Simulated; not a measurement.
# G0W0 on several functionals: TiO2 (Rutile), part 2 of 2

How much of the starting functional survives in the G0W0 gap of TiO2 (Rutile)?

G0W0 on several functionals, plane waves, PAW. Known limits of the many-body steps: not at the basis limit.

So far. Step 2 (G0W0 on r2SCAN): The gap on the mesh goes from 2.23 eV to 3.26 eV, a correction of +1.03 eV, though a band edge has moved to another state.

In doubt: masses and optical values from hybrid runs of this build are listed as unsure (steps 3, 4), which bears on the screening that GW takes from such a start.

### Step 3. G0W0 on HSE06

One-shot GW remembers its start. Another functional's orbitals and levels show by how much.

This step: G0W0 on HSE06, plane waves, PAW.

The input, input.yaml:

```yaml
crystal:
  lattice:
    - [4.5922, 0.0, 0.0]
    - [0.0, 4.5922, 0.0]
    - [0.0, 0.0, 2.9574]
  atoms:
    - { symbol: Ti, position: [0.0, 0.0, 0.0] }
    - { symbol: Ti, position: [0.5, 0.5, 0.5] }
    - { symbol: O, position: [0.30496, 0.30496, 0.0] }
    - { symbol: O, position: [0.19504, 0.80496, 0.5] }
    - { symbol: O, position: [0.69504, 0.69504, 0.0] }
    - { symbol: O, position: [0.80496, 0.19504, 0.5] }
kpoints:
  mp_grid: { grid: [4, 4, 6] }
hamiltonian:
  xc: hse06
scf:
  occupations: { method: fixed }
gw:
  n_empty_bands: 493
  ecut_chi: 230.0
  qp_bands: [v2, c2]
  qp_kpoints: band_edges
  screening: { model: contour_deformation }
```

Run with:

```bash
$ dft run input.yaml --threads 2 --pin off --max-ram 92160MiB --backend cuda --events-out ev --progress --plain --runs-dir out --devices 1 --max-vram 13GiB  # rebuilt from the run's record
```

Numbers of over 12 decimals in the logs are rounded to 6 here.

Log:

```text
GPUs: using 1 of 1 available (devices: 1).
[...]
davidson cushion auto → on  (no smearing: the cushion is to keep the highest requested band from converging to the state above it; pin scf.eigensolver.cushion to override)
[...]
GPU FFT provider: cuFFT
GPU libraries: cuBLAS 13.8.2, cuFFT 12.4.0, cuSOLVER 12.3.4
Crystal: 6 atoms, lattice volume = 62.367 Å³
Basis set: ecut = 420 eV, 1217 PW (Γ)
Bands: 30, of which v1, the nominal top of the filled ones, is band 24 counted from 1 (23 counted from 0)
Symmetry: 16 space group operations
[...]
k-points: 24 of 96
[...]
GPU buffer pool allocated for 20480 grid points (all kernels)
[...]
SCF iter   1: F=—  HF=-7277.285613 eV  |F-HF|=—  |Δ(HF+E_count)|=         —  Δρ=2.12e-3  dr2=1.34e-3  ethr=1.77e-3  ⟨swp⟩=5.0  Hψ=3016  notcnv=0
[...]
SCF iter   4: F=-7277.288190 eV  HF=-7277.288211 eV  |F-HF|=2.08e-5  |Δ(HF+E_count)|=   6.09e-5  Δρ=4.46e-4  dr2=9.10e-5  ethr=1.30e-6  ⟨swp⟩=2.0  Hψ=1585  notcnv=0
SCF 1 stopped early in 4 iterations: F = -7277.288190 eV  dr2 = 9.10e-5
[...]
GPU FFT provider: cuFFT
GPU libraries: cuBLAS 13.8.2, cuFFT 12.4.0, cuSOLVER 12.3.4
[...]
GPU buffer pool allocated for 20480 grid points (all kernels)
[...]
Free energy (F): -7275.823459 eV
Frozen-core exchange: fock
[...]
Internal energy: -7275.823459 eV  (E = F + TS)
E sigma→0 (E₀):  -7275.823459 eV
Fermi energy:    8.200711 eV
[...]
--- Band table (eV; the first three rows and the last of 24) ---
  k-point 0: bands = [... 20 lower, 7.4474, 7.7633, 7.7633, 8.2007, 11.5965, 11.9236, 12.1994]
  k-point 1: bands = [... 20 lower, 6.3978, 7.2267, 7.2267, 8.0182, 12.0430, 12.1586, 12.2114]
  k-point 2: bands = [... 20 lower, 6.0486, 6.4453, 6.4453, 7.1712, 12.1002, 12.5463, 13.0615]
  k-point 23: bands = [... 20 lower, 6.8470, 6.8470, 7.4499, 7.4499, 12.3659, 12.3659, 13.0699]
  guard bands above this table: 3 of the run's 30 bands. The solve was not asked for them (output.publish_guard_bands: true or output.eigenvalues: true publishes all)
[...]
0    23      7.7633   -26.3184     3.8206   -22.6030  0.7594     7.8685     7.8686  root
     0    24      8.2007   -26.3367     4.0766   -22.4123  0.7491     8.3525     8.3528  root
     0    25     11.5965   -12.8233    -6.6559   -19.9370  0.7618    12.0571    12.0543  root
     0    26     11.9236   -12.8104    -6.4092   -19.6341  0.7637    12.3403    12.3380  root
     1    23      7.2267   -25.7531     3.6241   -22.2249  0.7581     7.3225     7.3227  root
     1    24      8.0182   -26.1876     4.1716   -22.1573  0.7481     8.1593     8.1596  root
     1    25     12.0430   -12.6808    -6.9938   -20.0609  0.7493    12.4316    12.4294  root
     1    26     12.1586   -13.2768    -6.5873   -20.3159  0.7593    12.6132    12.6104  root
[...]
23    23      7.4499   -26.3195     4.0188   -22.3967  0.7540     7.5458     7.5459  root
    23    24      7.4499   -26.3195     4.0188   -22.3967  0.7540     7.5458     7.5459  root
    23    25     12.3659   -13.0955    -6.7300   -20.1958  0.7461    12.7384    12.7362  root
    23    26     12.3659   -13.0955    -6.7300   -20.1958  0.7461    12.7384    12.7362  root
```

Wall time 1.9 min (1 × NVIDIA H100 80GB HBM3 (shared by 6 runs) with 2 threads of AMD EPYC 7R13 (Zen 3), shared host); peak memory 2.6 GiB.

This step gave:

```yaml
bands_summed: 517
rpa_eps_infinity_on_this_mesh_eigenvalues: 4.928, 4.928, 5.771
plane_waves_in_the_screening_matrix: 507
q_points_in_the_mesh: 96
g0w0_gap_on_the_mesh: 3.665 eV
k_of_the_valence_top: 0, 0, 0
k_of_the_conduction_bottom: 0, -0.5, -0.5
starting_gap_on_the_mesh: 3.396 eV
z_at_the_valence_top: 0.7491
z_at_the_conduction_bottom: 0.7606
least_direct_g0w0_gap_on_the_computed_points: 3.701 eV
```

Against the run with 4×4×6 mesh, 493 empty bands, screening to 230 eV on r2SCAN, the gap moves by +0.40 eV, while the start moved by +1.16 eV.

### Step 4. G0W0 on PBE0

This step: G0W0 on PBE0, plane waves, PAW.

Changes to input.yaml since step 3:

```diff
@@ -15,3 +15,3 @@
 hamiltonian:
-  xc: hse06
+  xc: pbe0
 scf:
```

Log:

```text
GPUs: using 1 of 1 available (devices: 1).
[...]
GPU FFT provider: cuFFT
GPU libraries: cuBLAS 13.8.2, cuFFT 12.4.0, cuSOLVER 12.3.4
Crystal: 6 atoms, lattice volume = 62.367 Å³
Basis set: ecut = 420 eV, 1217 PW (Γ)
Bands: 30, of which v1, the nominal top of the filled ones, is band 24 counted from 1 (23 counted from 0)
Symmetry: 16 space group operations
[...]
k-points: 24 of 96
[...]
1    25     12.4085   -12.6669    -6.8194   -19.6625  0.7646    12.5852    12.5849  root
     1    26     12.5267   -13.2729    -6.4223   -19.9245  0.7736    12.7566    12.7560  root
[...]
23    23      7.0584   -26.3256     3.8757   -22.7981  0.7685     7.4053     7.4066  root
    23    24      7.0584   -26.3256     3.8757   -22.7981  0.7685     7.4053     7.4066  root
    23    25     12.7382   -13.0771    -6.5599   -19.7900  0.7619    12.8915    12.8912  root
    23    26     12.7382   -13.0771    -6.5599   -19.7900  0.7619    12.8915    12.8912  root
[key lines of the parts left out:]
Free energy (F): -7276.651042 eV
Fermi energy:    7.801765 eV
```

Wall time 76 s (1 × NVIDIA H100 80GB HBM3 (shared by 6 runs) with 2 threads); peak memory 2.5 GiB; 100 s of CPU time.

This step gave:

```
bands summed                                 : 517
RPA ε∞ on this mesh (eigenvalues)            : 4.547, 4.547, 5.302
plane waves in the screening matrix          : 507
G0W0 gap on the mesh                         : 3.944 eV
k of the valence top                         : 0, 0, 0
k of the conduction bottom                   : 0, -0.5, -0.5
starting gap on the mesh                     : 4.156 eV
least direct G0W0 gap on the computed points : 3.981 eV
```

Against the run with 4×4×6 mesh, 493 empty bands, screening to 230 eV on HSE06, the gap moves by +0.28 eV, while the start moved by +0.76 eV.

### Step 5. Side by side

All on the 4×4×6 mesh with 493 empty bands and screening to 230 eV. Times are wall times on 1 × NVIDIA H100 80GB HBM3 (shared by 6 runs) with 2 threads of AMD EPYC 7R13 (Zen 3), shared host, good to a factor of about two.

| start | starting gap (eV) | shift (eV) | G0W0 gap (eV) | RPA ε∞ (harmonic mean) | Z (valence, conduction) | time |
| --- | --- | --- | --- | --- | --- | --- |
| r2SCAN | 2.23 | +1.03 | 3.26 | 6.62 | 0.71, 0.72 | 45 s |
| HSE06 | 3.40 | +0.27 | 3.67 | 5.18 | 0.75, 0.76 | 1.9 min |
| PBE0 | 4.16 | −0.21 | 3.94 | 4.77 | 0.76, 0.77 | 76 s |

How the two edges are built up, in eV (the quasiparticle level is the starting level plus Σx plus Σc less Vxc):

| run | edge | start | Σx | Σc | Vxc | Z | QP |
| --- | --- | --- | --- | --- | --- | --- | --- |
| r2SCAN | valence top | 8.82 | -26.20 | 4.30 | -21.75 | 0.71 | 8.66 |
| r2SCAN | conduction bottom | 11.09 | -13.00 | -7.05 | -20.88 | 0.72 | 11.93 |
| HSE06 | valence top | 8.20 | -26.34 | 4.08 | -22.41 | 0.75 | 8.35 |
| HSE06 | conduction bottom | 11.63 | -12.46 | -6.60 | -19.44 | 0.76 | 12.02 |
| PBE0 | valence top | 7.80 | -26.34 | 3.94 | -22.82 | 0.76 | 8.22 |
| PBE0 | conduction bottom | 11.99 | -12.44 | -6.44 | -19.05 | 0.77 | 12.16 |

For a hybrid start, Vxc holds its share of exact exchange. Where G0W0 reorders the edges (r2SCAN, HSE06 and PBE0), the two states listed lie further apart at the start than the starting gap.

### Step 6. Summary of results

```yaml
g0w0_r2scan: 3.26 eV (start 2.23 eV)
g0w0_hse06: 3.67 eV (start 3.40 eV)
g0w0_pbe0: 3.94 eV (start 4.16 eV)
known_limits: not at the basis limit
```

In words: The starting gaps span 1.92 eV and the G0W0 gaps 0.68 eV. Between r2SCAN and PBE0, 0.68 eV of the 1.92 eV survives, 35 %. PBE0 screens less than r2SCAN (ε∞ 4.77 against 6.62). Of the 0.68 eV by which its G0W0 gap is higher, the correlation part gives +0.97 eV, and exchange with the one-particle terms, which follow the orbitals, −0.29 eV. On PBE0 the correction is negative: that start lies above its own G0W0 value. The smallest correction, −0.21 eV, is on PBE0, the start nearest to reproducing itself, though another is as near within the errors. Bands and cutoff are finite, so the gap is not at the basis limit. The miss can reach some tenths of an eV and take either sign; the mesh is an error of its own. The program warns that the mesh is coarse for exact exchange, which bears on the hybrid start's gap.

[Paths, hosts, dates, memory and timing lines, banners, echoed tables and standing remarks are left out of the program output.]

[Logs are printed without paths, hosts, clocks, repeated set-up lines and the standing remarks that a program may print on its own settings, such as how far it seeks lower states.]

[Runs of the session that timed out or met a known fault of the program may be left out.]

[Cells called generated may have been cut or substituted from an entry of the Crystallography Open Database or the Materials Project.]

[Hosts, paths, dates, database ids (printed as entryN), source tags and the programs' standing remarks are cut or masked in the printed files.]
